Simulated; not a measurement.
# LaOF (P4/nmm): the host for defect calculations, part 2 of 2

Aim: the runs on the perfect crystal LaOF (P4/nmm) that a defect calculation needs first.

Plane-wave PAW DFT, LDA; relaxation of the host's cell and atoms (the session's first sound run).

So far: The structure; Host cell relaxation; Primitive cell on a dense mesh; Self-consistent run.

### Step 5. Defect free supercell relaxed from its symmetric sites

This cell, the one that will hold the defects, is built from the relaxed host. Its coarser k-points can move the atoms a little, so it is relaxed from the symmetric sites, as the reference for the test of stability.

This step: plane-wave PAW DFT, LDA; relaxation of the defect-free supercell from its symmetric sites.

Input file pristine.symmetric/input.yaml:

```yaml
crystal:
  lattice:
    - [-4.0011947853, 4.0011947853, 5.7121769941]
    - [4.0011947853, -4.0011947853, 5.7121769941]
    - [4.0011947853, 4.0011947853, -5.7121769941]
  atoms:
    - { symbol: La, position: [0.3590008866, 0.1090008866, 0.75] }
    - { symbol: La, position: [0.3590008866, 0.6090008866, 0.25] }
    - { symbol: La, position: [0.8590008866, 0.1090008866, 0.25] }
    - { symbol: La, position: [0.8590008866, 0.6090008866, 0.75] }
    - { symbol: La, position: [0.3909991134, 0.1409991134, 0.25] }
    - { symbol: La, position: [0.3909991134, 0.6409991134, 0.75] }
    - { symbol: La, position: [0.8909991134, 0.1409991134, 0.75] }
    - { symbol: La, position: [0.8909991134, 0.6409991134, 0.25] }
    - { symbol: O, position: [0.25, 0.25, 0.0] }
    - { symbol: O, position: [0.25, 0.75, 0.5] }
    - { symbol: O, position: [0.75, 0.25, 0.5] }
    - { symbol: O, position: [0.75, 0.75, 0.0] }
    - { symbol: O, position: [0.0, 0.0, 0.5] }
    - { symbol: O, position: [0.0, 0.5, 0.0] }
    - { symbol: O, position: [0.5, 0.0, 0.0] }
    - { symbol: O, position: [0.5, 0.5, 0.5] }
    - { symbol: F, position: [0.25, 0.25, 0.5] }
    - { symbol: F, position: [0.25, 0.75, 0.0] }
    - { symbol: F, position: [0.75, 0.25, 0.0] }
    - { symbol: F, position: [0.75, 0.75, 0.5] }
    - { symbol: F, position: [0.0, 0.0, 0.0] }
    - { symbol: F, position: [0.0, 0.5, 0.5] }
    - { symbol: F, position: [0.5, 0.0, 0.5] }
    - { symbol: F, position: [0.5, 0.5, 0.0] }
basis:
  ecutwfc: 420
  xc_grid: 2
hamiltonian:
  xc: lda
kpoints:
  mp_grid: { grid: [1, 1, 1] }
scf:
  occupations: { method: fermi_dirac, width: 0.01 }
  max_iter: 80
output:
  forces: true
relax:
  f_tol: 0.01
  max_steps: 60
  escape_saddle: false
checkpoint:
  write: "../pristine.symmetric.run"
  compress: false
  write_wavefunctions: false
  write_every: 100000
```

On the command line:

```sh
dft run input.yaml --threads 4 --pin off --max-ram 7536MiB --backend cpu --events-out ev --progress --plain --runs-dir out
```

Numbers of over 12 decimals in the logs are rounded to 6 here.

Log:

```text
[...]
Crystal: 24 atoms, lattice volume = 365.798 Å³
Basis set: ecut = 420 eV, 7183 PW (Γ), exchange–correlation on 108×108×108 points (8 copies of the dense FFT grid, shifted against one another)
Bands: 120, of which v1, the nominal top of the filled ones, is band 96 counted from 1 (95 counted from 0)
Symmetry: 64 space group operations
[...]
k-points: 1
[...]
SCF iter   1: F=—  HF=-59451.470869 eV  |F-HF|=—  |Δ(HF+E_count)|=         —  Δρ=1.41e-2  dr2=5.81e-1  ethr=1.77e-3  ⟨swp⟩=10.0  Hψ=492  notcnv=0
[...]
SCF iter   7: F=-59451.328144 eV  HF=-59451.328144 eV  |F-HF|=1.73e-7  |Δ(HF+E_count)|=   3.85e-6  Δρ=7.24e-6  dr2=2.45e-7  ethr=1.30e-9  ⟨swp⟩=4.0  Hψ=406  notcnv=0
SCF 1 converged in 7 iterations: F = -59451.328144 eV  dr2 = 2.45e-7
[...]
relax step   1: F+E_penalty+E_count = -59451.32814439 eV  Δ(F+E_penalty+E_count) = +0.000e0 eV  max|allowed force component| = 7.258e-2 eV/Å  Δτ_max = 0.0000 Å  (7 SCF iters, dr2 threshold 2.50e-6 eV, accepted)
[...]
relax step   2: F+E_penalty+E_count = -59451.32592230 eV  Δ(F+E_penalty+E_count) = +2.222e-3 eV  max|allowed force component| = 1.407e-1 eV/Å  Δτ_max = 0.0082 Å  (6 SCF iters, dr2 threshold 3.29e-7 eV, rejected (line search))
SCF iter   1: F=—  HF=-59451.329378 eV  |F-HF|=—  |Δ(HF+E_count)|=         —  Δρ=6.93e-4  dr2=1.87e-3  ethr=9.51e-6  ⟨swp⟩=4.0  Hψ=249  notcnv=0  defer=13
[...]
SCF iter   6: F=-59451.328951 eV  HF=-59451.328951 eV  |F-HF|=1.37e-8  |Δ(HF+E_count)|=   1.04e-7  Δρ=2.21e-6  dr2=1.04e-8  ethr=5.21e-11  ⟨swp⟩=3.0  Hψ=415  notcnv=0
SCF 3 converged in 6 iterations: F = -59451.328951 eV  dr2 = 1.04e-8
relax step   3: F+E_penalty+E_count = -59451.32895061 eV  Δ(F+E_penalty+E_count) = -8.062e-4 eV  max|allowed force component| = 1.110e-4 eV/Å  Δτ_max = 0.0028 Å  (6 SCF iters, accepted)
SCF converged after 6 iterations
Free energy (F): -59451.328951 eV
[...]
Internal energy: -59451.328951 eV  (E = F + TS)
E sigma→0 (E₀):  -59451.328951 eV
Fermi energy:    10.704023 eV
[...]
--- Forces (eV/Å), atoms counted from 1 ---
  atom   1  La     0.00000000     0.00000000     0.00011095
  atom   2  La     0.00000000    -0.00000000     0.00011095
  atom   3  La     0.00000000     0.00000000     0.00011095
  atom   4  La     0.00000000    -0.00000000     0.00011095
  atom   5  La     0.00000000     0.00000000    -0.00011095
  atom   6  La     0.00000000     0.00000000    -0.00011095
  atom   7  La     0.00000000    -0.00000000    -0.00011095
  atom   8  La     0.00000000    -0.00000000    -0.00011095
  atom   9  O      0.00000000    -0.00000000    -0.00000000
  atom  10  O     -0.00000000     0.00000000    -0.00000000
  atom  11  O      0.00000000     0.00000000    -0.00000000
  atom  12  O      0.00000000    -0.00000000    -0.00000000
  atom  13  O      0.00000000     0.00000000     0.00000000
  atom  14  O     -0.00000000     0.00000000     0.00000000
  atom  15  O     -0.00000000    -0.00000000     0.00000000
  atom  16  O     -0.00000000     0.00000000    -0.00000000
  atom  17  F     -0.00000000     0.00000000     0.00000000
  atom  18  F     -0.00000000     0.00000000    -0.00000000
  atom  19  F      0.00000000     0.00000000    -0.00000000
  atom  20  F      0.00000000    -0.00000000    -0.00000000
  atom  21  F     -0.00000000     0.00000000     0.00000000
  atom  22  F     -0.00000000    -0.00000000     0.00000000
  atom  23  F     -0.00000000     0.00000000     0.00000000
  atom  24  F     -0.00000000     0.00000000    -0.00000000
  max |Σ_I F_I| component: 1.90e-19 eV/Å
--- Relaxed structure (3 steps of the walk, 2 accepted, 0 SCFs on fresh bases) ---
  F+E_penalty+E_count = -59451.32895061 eV   max|allowed force component| = 1.110e-4 eV/Å
  atoms:
    - { symbol: La, position: [0.358758, 0.108758, 0.750000] }
    - { symbol: La, position: [0.358758, 0.608758, 0.25] }
    - { symbol: La, position: [0.858758, 0.108758, 0.250000] }
    - { symbol: La, position: [0.858758, 0.608758, 0.75] }
    - { symbol: La, position: [0.391242, 0.141242, 0.25] }
    - { symbol: La, position: [0.391242, 0.641242, 0.750000] }
    - { symbol: La, position: [0.891242, 0.141242, 0.75] }
    - { symbol: La, position: [0.891242, 0.641242, 0.25] }
    - { symbol: O, position: [0.250000, 0.250000, 0] }
    - { symbol: O, position: [0.25, 0.750000, 0.5] }
    - { symbol: O, position: [0.750000, 0.25, 0.5] }
    - { symbol: O, position: [0.75, 0.75, 0] }
    - { symbol: O, position: [8.326672684688674e-17, 8.326672684688674e-17, 0.500000] }
    - { symbol: O, position: [-8.326672684688674e-17, 0.5, 0.0] }
    - { symbol: O, position: [0.5, -8.326672684688674e-17, 0.0] }
    - { symbol: O, position: [0.5, 0.5, 0.500000] }
    - { symbol: F, position: [0.250000, 0.250000, 0.500000] }
    - { symbol: F, position: [0.250000, 0.750000, 0.0] }
    - { symbol: F, position: [0.750000, 0.250000, 0.0] }
    - { symbol: F, position: [0.75, 0.75, 0.500000] }
    - { symbol: F, position: [0, 0, 0] }
    - { symbol: F, position: [0, 0.500000, 0.500000] }
    - { symbol: F, position: [0.500000, 0, 0.500000] }
    - { symbol: F, position: [0.500000, 0.500000, 0] }
```

Run time: 1.7 s. Hardware: 4 threads of Intel Xeon 6975P-C (Granite Rapids), shared host; peak memory 0.54 GiB.

Hardly anything moved in the relaxation; the energy changed by under 0.2 meV an atom.

### Step 6. Defect free supercell relaxed from displaced atoms

This step: plane-wave PAW DFT, LDA; relaxation of the defect-free supercell from random displacements, a test of the host's stability.

pristine.rattled/input.yaml, as its differences from pristine.symmetric/input.yaml of step 5:

```diff
@@ -44,6 +44,6 @@
   f_tol: 0.01
-  max_steps: 60
-  escape_saddle: false
+  max_steps: 120
+  random_displacement: { amplitude: 0.08, seed: 57 }
 checkpoint:
-  write: "../pristine.symmetric.run"
+  write: "../pristine.rattled.run"
   compress: false
```

Log:

```text
[...]
Crystal: 24 atoms, lattice volume = 365.798 Å³
Basis set: ecut = 420 eV, 7183 PW (Γ), exchange–correlation on 108×108×108 points (8 copies of the dense FFT grid, shifted against one another)
Bands: 120, of which v1, the nominal top of the filled ones, is band 96 counted from 1 (95 counted from 0)
Symmetry: 1 space group operations
k-points: 1
[...]
SCF iter   1: F=—  HF=-59450.834256 eV  |F-HF|=—  |Δ(HF+E_count)|=         —  Δρ=1.41e-2  dr2=5.81e-1  ethr=1.77e-3  ⟨swp⟩=8.0  Hψ=558  notcnv=0  defer=1
[...]
SCF iter   8: F=-59450.690170 eV  HF=-59450.690170 eV  |F-HF|=8.00e-8  |Δ(HF+E_count)|=   1.03e-6  Δρ=8.23e-6  dr2=2.15e-7  ethr=1.30e-9  ⟨swp⟩=3.0  Hψ=412  notcnv=0
SCF 1 converged in 8 iterations: F = -59450.690170 eV  dr2 = 2.15e-7
[...]
relax step   1: F+E_penalty+E_count = -59450.69016983 eV  Δ(F+E_penalty+E_count) = +0.000e0 eV  max|allowed force component| = 1.352e0 eV/Å  Δτ_max = 0.0000 Å  (8 SCF iters, dr2 threshold 2.50e-6 eV, accepted)
[...]
relax step   2: F+E_penalty+E_count = -59450.54562693 eV  Δ(F+E_penalty+E_count) = +1.445e-1 eV  max|allowed force component| = 1.674e0 eV/Å  Δτ_max = 0.1944 Å  (7 SCF iters, dr2 threshold 1.00e-4 eV, rejected (line search))
relax step   3: F+E_penalty+E_count = -59451.32686095 eV  Δ(F+E_penalty+E_count) = -6.367e-1 eV  max|allowed force component| = 6.584e-2 eV/Å  Δτ_max = 0.0972 Å  (9 SCF iters, accepted)
relax step   4: F+E_penalty+E_count = -59451.32894648 eV  Δ(F+E_penalty+E_count) = -2.086e-3 eV  max|allowed force component| = 1.519e-3 eV/Å  Δτ_max = 0.0099 Å  (6 SCF iters, dr2 threshold 2.71e-7 eV, accepted)
[...]
SCF iter   2: F=-59451.328947 eV  HF=-59451.328947 eV  |F-HF|=6.54e-9  |Δ(HF+E_count)|=   2.66e-8  Δρ=1.91e-6  dr2=1.58e-8  ethr=5.21e-11  ⟨swp⟩=2.0  Hψ=407  notcnv=0
SCF 5 converged in 2 iterations: F = -59451.328947 eV  dr2 = 1.58e-8
relax step   5: F+E_penalty+E_count = -59451.32894655 eV  Δ(F+E_penalty+E_count) = -6.684e-8 eV  max|allowed force component| = 1.524e-3 eV/Å  Δτ_max = 0.0000 Å  (2 SCF iters, accepted)
SCF converged after 2 iterations
Free energy (F): -59451.328947 eV
[...]
Internal energy: -59451.328947 eV  (E = F + TS)
E sigma→0 (E₀):  -59451.328947 eV
Fermi energy:    10.704015 eV
[...]
--- Forces (eV/Å), atoms counted from 1 ---
  atom   1  La     0.00005243     0.00039348    -0.00023801
  atom   2  La    -0.00002488    -0.00085719     0.00004629
  atom   3  La     0.00088799     0.00013447    -0.00065457
  atom   4  La     0.00065595    -0.00026346     0.00040039
  atom   5  La     0.00026741     0.00027587    -0.00063412
  atom   6  La    -0.00021157    -0.00042262     0.00042162
  atom   7  La    -0.00014271    -0.00006611    -0.00128238
  atom   8  La     0.00020471     0.00048121    -0.00054871
  atom   9  O     -0.00098808    -0.00005700     0.00009993
  atom  10  O      0.00073477     0.00007099    -0.00023609
  atom  11  O      0.00033623    -0.00030008     0.00056355
  atom  12  O     -0.00125924     0.00066186     0.00101134
  atom  13  O      0.00041700    -0.00046786    -0.00046240
  atom  14  O     -0.00017202     0.00133118    -0.00052444
  atom  15  O     -0.00008982     0.00052995     0.00089490
  atom  16  O      0.00002964    -0.00087875     0.00045817
  atom  17  F     -0.00015229    -0.00002830     0.00040981
  atom  18  F     -0.00068032    -0.00037020    -0.00006974
  atom  19  F      0.00036192    -0.00068555     0.00002820
  atom  20  F     -0.00042444     0.00152423     0.00063927
  atom  21  F      0.00077725     0.00021621     0.00029703
  atom  22  F      0.00006199    -0.00010932    -0.00009358
  atom  23  F     -0.00103583    -0.00028438    -0.00065829
  atom  24  F      0.00036663    -0.00081749     0.00013823
  max |Σ_I F_I| component: 2.73e-5 eV/Å
--- Relaxed structure (5 steps of the walk, 4 accepted, 0 SCFs on fresh bases) ---
  F+E_penalty+E_count = -59451.32894655 eV   max|allowed force component| = 1.524e-3 eV/Å
  atoms:
    - { symbol: La, position: [0.361764, 0.111967, 0.751957] }
    - { symbol: La, position: [0.361778, 0.611980, 0.251990] }
    - { symbol: La, position: [0.861752, 0.111948, 0.251924] }
    - { symbol: La, position: [0.861745, 0.611954, 0.751941] }
    - { symbol: La, position: [0.394241, 0.144447, 0.251952] }
    - { symbol: La, position: [0.394228, 0.644440, 0.751967] }
    - { symbol: La, position: [0.894259, 0.144470, 0.751954] }
    - { symbol: La, position: [0.894242, 0.644452, 0.251947] }
    - { symbol: O, position: [0.253003, 0.253260, 0.002003] }
    - { symbol: O, position: [0.253009, 0.753173, 0.501929] }
    - { symbol: O, position: [0.753005, 0.253169, 0.501918] }
    - { symbol: O, position: [0.752961, 0.753230, 0.001978] }
    - { symbol: O, position: [0.003046, 0.003202, 0.501973] }
    - { symbol: O, position: [0.002962, 0.503234, 0.001916] }
    - { symbol: O, position: [0.502950, 0.003197, 0.001925] }
    - { symbol: O, position: [0.503025, 0.503194, 0.502001] }
    - { symbol: F, position: [0.252938, 0.253206, 0.501920] }
    - { symbol: F, position: [0.253064, 0.753226, 0.002048] }
    - { symbol: F, position: [0.753085, 0.253186, 0.002012] }
    - { symbol: F, position: [0.752885, 0.753224, 0.501875] }
    - { symbol: F, position: [0.002987, 0.003117, 0.001866] }
    - { symbol: F, position: [0.002986, 0.503258, 0.501997] }
    - { symbol: F, position: [0.503024, 0.003323, 0.502064] }
    - { symbol: F, position: [0.503036, 0.503140, 0.001939] }
```

The job ended after 2.9 s (4 threads; peak memory 0.54 GiB).

Step by step:

```tsv
step	energy less that of the first step (eV)	largest force component (eV/Å)
1	0.0000	1.3521
2	0.1445	1.6743
3	-0.6367	0.0658
4	-0.6388	0.0015
5	-0.6388	0.0015
```

Relaxation step 2 was tried and not accepted.

The relaxation ends 27 meV an atom lower than the displaced start, with a largest force component of 0.0015 eV/Å.

### Step 7. Outcome

* primitive cell vectors, lengths: 4.001, 4.001, 5.712 Å
* supercell relaxed in its symmetry less the displaced and relaxed one: 0.000 eV
* energy an atom at the zone centre alone less that on the dense mesh: 0.067 eV

In words: Step 2: The cell shrank by 5.0 % in volume. Step 2: From the first step to the last the energy fell by 0.093 eV, across changes of basis, and the largest move was 0.013 Å (La2 and 1 other atom alike). Step 6: The energy fell by 0.639 eV from the randomly displaced start; the atoms end within 0.005 Å of the sites as typed, once the mean shift is taken out. The displaced cell ends within 0.01 eV of the symmetric one relaxed in its symmetry, so no lower structure shows in this supercell. All at zero temperature.

[Logs are printed without paths, hosts, clocks, repeated set-up lines and the standing remarks that a program may print on its own settings, such as how far it seeks lower states.]

[Hosts, paths, dates, database ids (printed as entryN), source tags and the programs' standing remarks are cut or masked in the printed files.]

[Runs of the host that timed out are not shown.]

[For some hosts the program warned that the k-mesh of the response run may be too coarse for force constants and the static dielectric constant; such warnings are not always shown.]
